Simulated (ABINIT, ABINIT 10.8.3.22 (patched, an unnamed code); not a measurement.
# Li2O (Fm-3m): G0W0 with ABINIT, start to end

Aim: the G0W0 gap of Li2O (Fm-3m) on LDA, step by step.

Calculated with ABINIT 10.8.3.22 (patched build); LDA and many-body steps on it, plane waves.

### Step 1. The structure

The structure is cubic, space group Fm-3m (No. 225). The conventional cell has a = 4.610 Å, b = 4.610 Å, c = 4.610 Å, α = 90.00°, β = 90.00°, γ = 90.00°. Nearest to Li lie 4 O at 2.00 Å. Nearest to O lie 8 Li at 2.00 Å. Farther neighbours and most contacts between anions are not listed.

The cell and positions come from the Crystallography Open Database and are kept as given unless a step says otherwise.

### Step 2. Ground state

This step: ABINIT 10.8.3.22 (patched build); DFT, LDA, plane waves, norm-conserving pseudopotentials.

The ground-state density comes first.

File run.abi:

```
acell 3*1.0 Angstrom
rprim 
  0.000000000000 2.305000000000 2.305000000000
  2.305000000000 0.000000000000 2.305000000000
  2.305000000000 2.305000000000 0.000000000000
ntypat 2
znucl 3 8
natom 3
typat 1 1 2
xred 
  0.250000000000 0.250000000000 0.250000000000
  0.750000000000 0.750000000000 0.750000000000
  0.000000000000 0.000000000000 0.000000000000
pp_dirpath "pseudos"
pseudos "Li.upf, O.upf"
ecut 36
ngkpt 8 8 8
nshiftk 1
shiftk 0 0 0
kptopt 1
chksymbreak 0
nband 11
occopt 1
tolvrs 1e-10
nstep 60
prtwf 0
optforces 0
optstress 0
indata_prefix "in"
outdata_prefix "out"
tmpdata_prefix "tmp"
```

Run with:

```sh
$ abinit run.abi > log
```

Numbers of over 12 decimals in the logs are rounded to 6 here.

Output:

```text
.Version 10.8.3.22 of ABINIT. v10.8.2 released Aug 2026.

 Symmetries : space group Fm -3 m (#225); Bravais cF (face-center cubic)
================================================================================
 Values of the parameters that define the memory need of the present run
     intxc =       0    ionmov =       0      iscf =       7    lmnmax =       5
     lnmax =       5     mgfft =      36  mpssoang =       3    mqgrid =    3001
     natom =       3  nloc_mem =       1    nspden =       1   nspinor =       1
    nsppol =       1      nsym =      48    n1xccc =    2501    ntypat =       2
    occopt =       1   xclevel =       1
-    mband =          11        mffmem =           1         mkmem =          29
       mpw =        1727          nfft =       46656          nkpt =          29
================================================================================
  Rough estimation (10% accuracy) of disk space for files :
================================================================================

--------------------------------------------------------------------------------
------------- Echo of variables that govern the present computation ------------
--------------------------------------------------------------------------------
 -outvars: echo values of preprocessed input variables --------
            acell      1.8897261259E+00  1.8897261259E+00  1.8897261259E+00 Bohr

      chksymbreak           0
             ecut      3.60000000E+01 Hartree
-          fftalg         112

              ixc       -1012
              kpt      0.00000000E+00  0.00000000E+00  0.00000000E+00
                       1.25000000E-01  0.00000000E+00  0.00000000E+00
                       2.50000000E-01  0.00000000E+00  0.00000000E+00
                       3.75000000E-01  0.00000000E+00  0.00000000E+00
                       5.00000000E-01  0.00000000E+00  0.00000000E+00
                       1.25000000E-01  1.25000000E-01  0.00000000E+00
                       2.50000000E-01  1.25000000E-01  0.00000000E+00
                       3.75000000E-01  1.25000000E-01  0.00000000E+00
                       5.00000000E-01  1.25000000E-01  0.00000000E+00
   [... 18 further rows ...]
                      -3.75000000E-01  5.00000000E-01  1.25000000E-01
                      -2.50000000E-01  5.00000000E-01  2.50000000E-01
         kptrlatt        8    0    0      0    8    0      0    0    8
          kptrlen      4.92804633E+01
P           mkmem          29
            natom           3
            nband          11
            ngfft          36      36      36
             nkpt          29
            nstep          60
             nsym          48
           ntypat           2
              occ      2.000000  2.000000  2.000000  2.000000  2.000000  2.000000
                       0.000000  0.000000  0.000000  0.000000  0.000000
        optforces           0
        optstress           0
            prtwf           0
            rprim      0.0000000000E+00  2.3050000000E+00  2.3050000000E+00
[...]
spgroup         225

           tolvrs      1.00000000E-10

             xred      2.5000000000E-01  2.5000000000E-01  2.5000000000E-01
[...]
znucl        3.00000    8.00000

================================================================================

 chkinp: Checking input parameters for consistency.

================================================================================
== DATASET  1 ==================================================================
-   mpi_nproc: 1, omp_nthreads: -1 (-1 if OMP is not activated)

--- !DatasetInfo
iteration_state: {dtset: 1, }
dimensions: {natom: 3, nkpt: 29, mband: 11, nsppol: 1, nspinor: 1, nspden: 1, mpw: 1727, }
cutoff_energies: {ecut:  36.0, pawecutdg:  -1.0, }
electrons: {nelect:   1.20000000E+01, charge:   0.00000000E+00, occopt:   1.00000000E+00, tsmear:   1.00000000E-02, }

 Real(R)+Recip(G) space primitive vectors, cartesian coordinates (Bohr,Bohr^-1):
 R(1)=  0.0000000  4.3558187  4.3558187  G(1)= -0.1147890  0.1147890  0.1147890
 R(2)=  4.3558187  0.0000000  4.3558187  G(2)=  0.1147890 -0.1147890  0.1147890
 R(3)=  4.3558187  4.3558187  0.0000000  G(3)=  0.1147890  0.1147890 -0.1147890
 Unit cell volume ucvol=  1.6528726E+02 bohr^3
 Angles (23,13,12)=  6.00000000E+01  6.00000000E+01  6.00000000E+01 degrees

 getcut: wavevector=  0.0000  0.0000  0.0000  ngfft=  36  36  36
         ecut(hartree)=     36.000   => boxcut(ratio)=   2.16372

--- Pseudopotential description ------------------------------------------------
- Li Generated using ONCVPSP code by D. R. Hamann
-  3.00000   3.00000  180309                  znucl, zion, pspdat
12 -1012 1 -1 1944                            pspcod,pspxc,lmax,lloc,mmax
     nproj     2     2     0
  pspatm : epsatm=    2.61415252
         --- l  ekb(1:nproj) -->
[...]
pspatm: atomic psp has been read  and splines computed

- O Generated using ONCVPSP code by D. R. Hamann
-  8.00000   6.00000  201201                  znucl, zion, pspdat
12 -1012 2 -1 926                             pspcod,pspxc,lmax,lloc,mmax
     nproj     2     2     1
  pspatm : epsatm=    6.27558587
         --- l  ekb(1:nproj) -->
[...]
2   -1.033686
 pspatm: atomic psp has been read  and splines computed

   1.38046691E+02                                ecore*ucvol(ha*bohr**3)
--------------------------------------------------------------------------------

_setup2: Arith. and geom. avg. npw (full set) are    1705.467    1705.452

================================================================================

--- !BeginCycle
iteration_state: {dtset: 1, }
solver: {iscf: 7, nstep: 60, nline: 4, wfoptalg: 0, }
tolerances: {tolvrs: 1.00E-10, }

     iter   Etot(hartree)      deltaE(h)  residm     vres2
 ETOT  1  -30.744148941522    -3.074E+01 7.403E-02 5.212E+02
 ETOT  2  -30.672661218370     7.149E-02 1.105E-03 7.470E+02
 ETOT  3  -30.872519827774    -1.999E-01 5.577E-03 1.154E+01
 ETOT  4  -30.875203280460    -2.683E-03 2.803E-04 7.793E-02
 ETOT  5  -30.875220786895    -1.751E-05 7.702E-06 7.058E-03
 ETOT  6  -30.875222593706    -1.807E-06 1.104E-05 2.499E-05
 ETOT  7  -30.875222598582    -4.876E-09 2.516E-07 2.886E-06
 ETOT  8  -30.875222598908    -3.263E-10 4.313E-07 3.584E-08
 ETOT  9  -30.875222598922    -1.352E-11 9.662E-09 3.254E-10
 ETOT 10  -30.875222598923    -1.108E-12 1.786E-08 1.368E-12

 At SCF step   10       vres2   =  1.37E-12 < tolvrs=  1.00E-10 =>converged.

--- !ResultsGS
iteration_state: {dtset: 1, }
comment   : Summary of ground state results
lattice_vectors:
- [  0.0000000,   4.3558187,   4.3558187, ]
- [  4.3558187,   0.0000000,   4.3558187, ]
- [  4.3558187,   4.3558187,   0.0000000, ]
lattice_lengths: [   6.16006,    6.16006,    6.16006, ]
lattice_angles: [ 60.000,  60.000,  60.000, ] # degrees, (23, 13, 12)
lattice_volume:   1.6528726E+02
convergence: {deltae: -1.108E-12, res2:  1.368E-12, residm:  1.786E-08, diffor:  0.000E+00, }
etotal    :  -3.08752226E+01
entropy   :   0.00000000E+00
fermie    :   2.11466889E-02
cartesian_stress_tensor: null
pressure_GPa: null
xred      :
- [  2.5000E-01,   2.5000E-01,   2.5000E-01, Li]
- [  7.5000E-01,   7.5000E-01,   7.5000E-01, Li]
- [  0.0000E+00,   0.0000E+00,   0.0000E+00,  O]
cartesian_forces: null
force_length_stats: {min: null, max: null, mean: null, }

 Integrated electronic density in atomic spheres:
 ------------------------------------------------
 Atom  Sphere_radius  Integrated_density
[...]
3        2.00000          6.17558120
================================================================================

 ----iterations are completed or convergence reached----

 Mean square residual over all n,k,spin=   78.801E-12; max=  17.861E-09
 reduced coordinates (array xred) for    3 atoms
       0.250000000000      0.250000000000      0.250000000000
       0.750000000000      0.750000000000      0.750000000000
       0.000000000000      0.000000000000      0.000000000000
 rms dE/dt=  0.0000E+00; max dE/dt=  0.0000E+00; dE/dt below (all hartree)
    1       0.000000000000      0.000000000000      0.000000000000
    2       0.000000000000      0.000000000000      0.000000000000
    3       0.000000000000      0.000000000000      0.000000000000

 cartesian coordinates (angstrom) at end:
    1      1.152500     1.152500     1.152500
    2      3.457500     3.457500     3.457500
    3      0.000000     0.000000     0.000000
 length scales=  1.889726125908  1.889726125908  1.889726125908 bohr
              =  1.000000000000  1.000000000000  1.000000000000 angstroms
 prteigrs : about to open file out_EIG
 Fermi (or HOMO) energy (hartree) =   0.02115   Average Vxc (hartree)=  -0.37565
 Eigenvalues (hartree) for nkpt=  29  k points:
 kpt#   1, nband= 11, wtk=  0.00195, kpt=  0.0000  0.0000  0.0000 (reduced coord)
  -1.51679   -1.50300   -0.53255    0.02115    0.02115    0.02115    0.21616    0.44960
   0.44960    0.44960    0.71287
 prteigrs : prtvol=0 or 1, do not print more k-points.

--- !EnergyTerms
iteration_state     : {dtset: 1, }
comment             : Components of total free energy in Hartree
kinetic             :  2.14992211772524E+01
hartree             :  7.38413582422011E+00
xc                  : -7.41466230738813E+00
Ewald energy        : -1.86496015240044E+01
psp_core            :  8.35192554418203E-01
local_psp           : -2.28441399783778E+01
non_local_psp       : -1.16853683450434E+01
total_energy        : -3.08752225989231E+01
total_energy_eV     : -8.40157607569937E+02
band_energy         : -7.23516928893248E+00

== END DATASET(S) ==============================================================
================================================================================

 -outvars: echo values of variables after computation  --------
           etotal     -3.0875222599E+01
            nband          11
             nkpt          29
          spgroup         225
 [... the other variables as echoed above ...]

 Calculation completed.
```

It took 14 s on 1 MPI rank of Intel Xeon Platinum 8375C at 2.90GHz (Ice Lake), shared host; peak memory 0.07 GiB.

Numbers from this step:

```
total energy               : -840.1576 eV
gap                        : 4.840 eV
k of the valence top       : 0, 0, 0
k of the conduction bottom : 0.5, 0.5, 0
least direct gap           : 5.306 eV
```

The gap is indirect, with the least direct gap 0.47 eV higher.

(Part 1 of 3 ends here.)

[Paths, hosts, dates, memory and timing lines, banners, echoed tables and standing remarks are left out of the program output.]

[Logs are printed without paths, hosts, clocks, repeated set-up lines and the standing remarks that a program may print on its own settings, such as how far it seeks lower states.]

[Runs of the session that timed out or met a known fault of the program may be left out.]

[Hosts, paths, dates, database ids (printed as entryN), source tags and the programs' standing remarks are cut or masked in the printed files.]

[G0W0 gaps are taken among the corrected bands and points alone; a level outside them can change the order at an edge.]

[Where the unnamed code stands beside ABINIT at settings called matched, ABINIT's density can come from a denser mesh and the files from another edition; pairs whose starting gaps differed by over 0.03 eV were left out, so agreement reads better than it is.]
